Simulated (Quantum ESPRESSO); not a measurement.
# Collinear magnetic orders of DyBi with Quantum ESPRESSO

Aim: find out which collinear order of DyBi costs least.

Program: Quantum ESPRESSO 7.5. Level of theory: PBE with U = 6 eV on Dy f (atomic projectors); plane waves with SSSP 1.3 efficiency PBE potentials, no spin-orbit coupling. Results are calculated unless marked as measured.

Most raw output is cut from this account.

### 1. Starting point

Symmetry: Fm-3m, No. 225, cubic system. Conventional cell: a = 6.309 Å, b = 6.309 Å, c = 6.309 Å, α = 90.00°, β = 90.00°, γ = 90.00°. Nearest to Dy lie 6 Bi at 3.15 Å. Bi has 6 Dy at 3.15 Å nearest. Farther neighbours are not listed.

The cell comes from Materials Project 2023-11-01, a database of computed structures, and need not be the stable phase.

### 2. Start 1: ferro +

The signs are those of the starting moments on the seeded atoms, the atoms that are given a moment.

The input, pw.in:

```
&CONTROL
  calculation = 'scf'
  prefix = 'pwscf'
  outdir = './tmp'
  pseudo_dir = './pseudo'
  disk_io = 'nowf'
/
&SYSTEM
  ibrav = 0
  celldm(1) = 8
  nat = 2
  ntyp = 2
  ecutwfc = 50
  ecutrho = 400
  nbnd = 27
  occupations = 'smearing'
  smearing = 'fd'
  degauss = 0.00073499
  nspin = 2
  starting_magnetization(1) = 0.25
  starting_magnetization(2) = 0
/
&ELECTRONS
  conv_thr = 4d-09
  electron_maxstep = 150
  mixing_beta = 0.3
/
ATOMIC_SPECIES
Dy    162.5000 Dy.paw.z_20.atompaw.wentzcovitch.v1.2.upf
Bi    208.9804 Bi_pbe_v1.uspp.F.UPF
CELL_PARAMETERS alat
   0.0000000000000    0.7451917527818    0.7451917527818
   0.7451917527818    0.0000000000000    0.7451917527818
   0.7451917527818    0.7451917527818    0.0000000000000
ATOMIC_POSITIONS crystal
Dy      0.5000000000    0.5000000000    0.5000000000
Bi      0.0000000000    0.0000000000    0.0000000000
K_POINTS automatic
6 6 6 0 0 0
HUBBARD {atomic}
U Dy-4f 6.0000
```

Command:

```bash
OMP_NUM_THREADS=1 mpirun -n 2 pw.x -nk 2 -in pw.in > pw.out
```

Wall time 2.7 min (2 MPI ranks of Intel Xeon 6975P-C (Granite Rapids), shared host); peak memory 0.73 GiB.

Spin moment in the atom's sphere by atom:

| atom | spin moment in the atom's sphere (μB) |
| --- | --- |
| Dy1 | 4.85 |
| Bi2 | 0.00 |

Read from the output:

```
smearing term TS       : 0.02252 eV
magnetization          : 4.898 μB
absolute magnetization : 4.9 μB
final state            : ferromagnetic
```

### 3. Start 2: antiferro q=(0,0,1/2) +−

This order needs a doubled cell of 4 atoms. The wavevector q is in fractions of the reciprocal vectors of the crystal's primitive cell, as the cells of these inputs are built from it; moments change sign between cells as cos(2π q·R).

The input, pw.in:

```
&CONTROL
  calculation = 'scf'
  prefix = 'pwscf'
  outdir = './tmp'
  pseudo_dir = './pseudo'
  disk_io = 'nowf'
/
&SYSTEM
  ibrav = 0
  celldm(1) = 8
  nat = 4
  ntyp = 3
  ecutwfc = 50
  ecutrho = 400
  nbnd = 45
  occupations = 'smearing'
  smearing = 'fd'
  degauss = 0.00073499
  nspin = 2
  starting_magnetization(1) = 0.25
  starting_magnetization(2) = -0.25
  starting_magnetization(3) = 0
/
&ELECTRONS
  conv_thr = 8d-09
  electron_maxstep = 150
  mixing_beta = 0.3
/
ATOMIC_SPECIES
Dy1   162.5000 Dy.paw.z_20.atompaw.wentzcovitch.v1.2.upf
Dy2   162.5000 Dy.paw.z_20.atompaw.wentzcovitch.v1.2.upf
Bi    208.9804 Bi_pbe_v1.uspp.F.UPF
CELL_PARAMETERS alat
   0.0000000000000    0.7451917527818    0.7451917527818
   0.7451917527818    0.0000000000000    0.7451917527818
   1.4903835055636    1.4903835055636    0.0000000000000
ATOMIC_POSITIONS crystal
Dy1     0.5000000000    0.5000000000    0.2500000000
Dy2     0.5000000000    0.5000000000    0.7500000000
Bi      0.0000000000    0.0000000000    0.0000000000
Bi      0.0000000000    0.0000000000    0.5000000000
K_POINTS automatic
6 6 3 0 0 0
HUBBARD {atomic}
U Dy1-4f 6.0000
U Dy2-4f 6.0000
```

Wall time 11 min (2 MPI ranks); peak memory 1.4 GiB; 21 min of CPU time.

Spin moment in the atom's sphere by atom:

| atom | spin moment in the atom's sphere (μB) |
| --- | --- |
| Dy1 | 5.07 |
| Dy2 | -5.07 |
| Bi3 | 0.00 |
| Bi4 | 0.00 |

Read from the output:

* smearing term TS: 0.001560 eV
* magnetization: 0 μB
* absolute magnetization: 10.36 μB
* final state: antiferromagnetic

### 4. Run 3 (antiferro q=(0,1/2,1/2) +−)

This order needs a doubled cell of 4 atoms.

pw.in: that of step 3 with these lines changed.

```diff
@@ -34,11 +34,11 @@
    0.0000000000000    0.7451917527818    0.7451917527818
-   0.7451917527818    0.0000000000000    0.7451917527818
-   1.4903835055636    1.4903835055636    0.0000000000000
+   1.4903835055636    0.0000000000000    1.4903835055636
+   1.4903835055636    0.7451917527818    0.7451917527818
 ATOMIC_POSITIONS crystal
-Dy1     0.5000000000    0.5000000000    0.2500000000
-Dy2     0.5000000000    0.5000000000    0.7500000000
+Dy1     0.5000000000    0.0000000000    0.5000000000
+Dy2     0.5000000000    0.5000000000    0.5000000000
 Bi      0.0000000000    0.0000000000    0.0000000000
-Bi      0.0000000000    0.0000000000    0.5000000000
+Bi      0.0000000000    0.5000000000    0.0000000000
 K_POINTS automatic
-6 6 3 0 0 0
+6 3 6 0 0 0
 HUBBARD {atomic}
```

It took 12 min on 2 MPI ranks; peak memory 1.5 GiB; 24 min of CPU time.

Spin moment in the atom's sphere by atom:

| atom | spin moment in the atom's sphere (μB) |
| --- | --- |
| Dy1 | 5.07 |
| Dy2 | -5.07 |
| Bi3 | 0.01 |
| Bi4 | -0.01 |

This step gave:

| Item | Value |
| --- | --- |
| smearing term TS | 0.001332 eV |
| magnetization | 0 μB |
| absolute magnetization | 10.30 μB |
| final state | antiferromagnetic |

### 5. Run 4 (no spin polarisation)

The input, pw.in:

```
&CONTROL
  calculation = 'scf'
  prefix = 'pwscf'
  outdir = './tmp'
  pseudo_dir = './pseudo'
  disk_io = 'nowf'
/
&SYSTEM
  ibrav = 0
  celldm(1) = 8
  nat = 2
  ntyp = 2
  ecutwfc = 50
  ecutrho = 400
  nbnd = 25
  occupations = 'smearing'
  smearing = 'fd'
  degauss = 0.00073499
/
&ELECTRONS
  conv_thr = 4d-09
  electron_maxstep = 150
  mixing_beta = 0.3
/
ATOMIC_SPECIES
Dy    162.5000 Dy.paw.z_20.atompaw.wentzcovitch.v1.2.upf
Bi    208.9804 Bi_pbe_v1.uspp.F.UPF
CELL_PARAMETERS alat
   0.0000000000000    0.7451917527818    0.7451917527818
   0.7451917527818    0.0000000000000    0.7451917527818
   0.7451917527818    0.7451917527818    0.0000000000000
ATOMIC_POSITIONS crystal
Dy      0.5000000000    0.5000000000    0.5000000000
Bi      0.0000000000    0.0000000000    0.0000000000
K_POINTS automatic
6 6 6 0 0 0
HUBBARD {atomic}
U Dy-4f 6.0000
```

The job ended after 32 s (2 MPI ranks; peak memory 0.68 GiB; 65 s of CPU time).

Numbers from this step:

```
smearing term TS : 0.01386 eV
final state      : non-magnetic (no spin polarisation)
```

### 6. An input with a fault

As a test, an input with a fault in it is run.

The input, pw.in:

```
&CONTROL
  calculation = 'scf'
  prefix = 'pwscf'
  outdir = './tmp'
  pseudo_dir = './pseudo'
  disk_io = 'nowf'
/
&SYSTEM
  ibrav = 0
  nat = 2
  ntyp = 2
  ecutwfc = 50
  ecutrho = 400
  nbnd = 27
  occupations = 'smearing'
  smearing = 'fd'
  degauss = 0.00073499
  nspin = 2
  starting_magnetization(1) = 0.25
  starting_magnetization(2) = 0
/
&ELECTRONS
  conv_thr = 4d-09
  electron_maxstep = 50
  mixing_beta = 0.3
/
ATOMIC_SPECIES
Dy    162.5000 Dy.paw.z_20.atompaw.wentzcovitch.v1.2.upf
Bi    208.9804 Bi_pbe_v1.uspp.F.UPF
CELL_PARAMETERS angstrom
   0.0000000000    3.1547079466    3.1547079466
   3.1547079466    0.0000000000    3.1547079466
   3.1547079466    3.1547079466    0.0000000000
ATOMIC_POSITIONS angstrom
Dy      0.5000000000    0.5000000000    0.5000000000
Bi      0.0000000000    0.0000000000    0.0000000000
K_POINTS automatic
6 6 6 0 0 0
HUBBARD {atomic}
U Dy-4f 6.0000
```

Run time: 1.7 min. Hardware: 2 MPI ranks; peak memory 0.77 GiB; 3.4 min of CPU time.

The run converged, but its input is faulty, so its numbers are not to be trusted.

The fault in the input: positions in crystal units declared as angstrom.

Side by side:

| quantity | this run | same start on sound input | difference |
| --- | --- | --- | --- |
| largest moment (μB) | 0.23526 | 4.8500 | -4.61 |
| magnetization (μB) | 0.722 | 4.898 | -4.18 |
| absolute magnetization (μB) | 0.931 | 4.9 | -3.97 |

The two runs differ clearly in the largest moment: 0.235 μB against 4.85 μB.

### 7. Energies of the orders

An order is kept where moments of 0.15 μB or more survive with the typed signs; meshes match where a doubled cell samples the same k points as the first cell.

Orders:

| start | final state | typed order kept | energy over the lowest (meV a seeded atom) | largest site moment (μB) | net moment (μB a cell of the first run) | mesh matched | CPU time (s) |
| --- | --- | --- | --- | --- | --- | --- | --- |
| ferro + | ferromagnetic | yes | 4275 | 4.85 | 4.898 | yes | 321 |
| antiferro q=(0,0,1/2) +- | antiferromagnetic | yes | 150 | 5.074 | 6.64e-4 | yes | 1262 |
| antiferro q=(0,1/2,1/2) +- | antiferromagnetic | yes | 0 | 5.067 | 0 | yes | 1469 |
| no spin polarisation | non-magnetic | - | 8127 | 0 | 0 | yes | 64.51 |

### 8. Fillings of the first corrected shells

| start | type | spin | occupation numbers |
| --- | --- | --- | --- |
| ferro + | Dy | up | 1.002 1.002 1.002 1.002 1.002 1.002 1.002 |
| ferro + | Dy | down | 0.000 0.361 0.361 0.361 0.389 0.389 0.389 |
| antiferro q=(0,0,1/2) +- | Dy1 | up | 1.002 1.002 1.002 1.002 1.002 1.002 1.002 |
| antiferro q=(0,0,1/2) +- | Dy1 | down | 0.001 0.003 0.003 0.007 0.013 1.001 1.001 |
| antiferro q=(0,0,1/2) +- | Dy2 | up | 0.001 0.003 0.003 0.007 0.013 1.001 1.001 |
| antiferro q=(0,0,1/2) +- | Dy2 | down | 1.002 1.002 1.002 1.002 1.002 1.002 1.002 |
| antiferro q=(0,1/2,1/2) +- | Dy1 | up | 1.002 1.002 1.002 1.002 1.002 1.002 1.002 |
| antiferro q=(0,1/2,1/2) +- | Dy1 | down | 0.001 0.003 0.005 0.005 0.007 1.001 1.001 |
| antiferro q=(0,1/2,1/2) +- | Dy2 | up | 0.001 0.003 0.005 0.005 0.007 1.001 1.001 |
| antiferro q=(0,1/2,1/2) +- | Dy2 | down | 1.002 1.002 1.002 1.002 1.002 1.002 1.002 |

### 9. What came out

```
moments, largest by run                         : 4.85, 5.07, 5.07, 0 μB
spread of the energies of the runs with moments : 4275 meV a seeded atom
```

**Reading.** Under a U these runs seem to end in unlike orbital states: the fillings of their corrected shells differ, or their energies lie too far apart for exchange alone. The differences are then no exchange energies, and the ranking says little of the magnetic order. Seeding all runs from one set of occupation matrices is the usual remedy. Open 4f shells have many stationary orbital fillings, so the state need not be the lowest, and spin-only moments miss the orbital part.

[Logs and program files are shortened in this print: banners, set-up blocks, solver, clock and traceback lines can be left out without a mark of their own.]

[Logs are printed without paths, hosts, clocks, repeated set-up lines and the standing remarks that a program may print on its own settings, such as how far it seeks lower states.]

[Hosts, paths, dates, database ids (printed as entryN), source tags and the programs' standing remarks are cut or masked in the printed files.]

[Where a cell is said to come from a database of computed structures, the database is the Materials Project.]
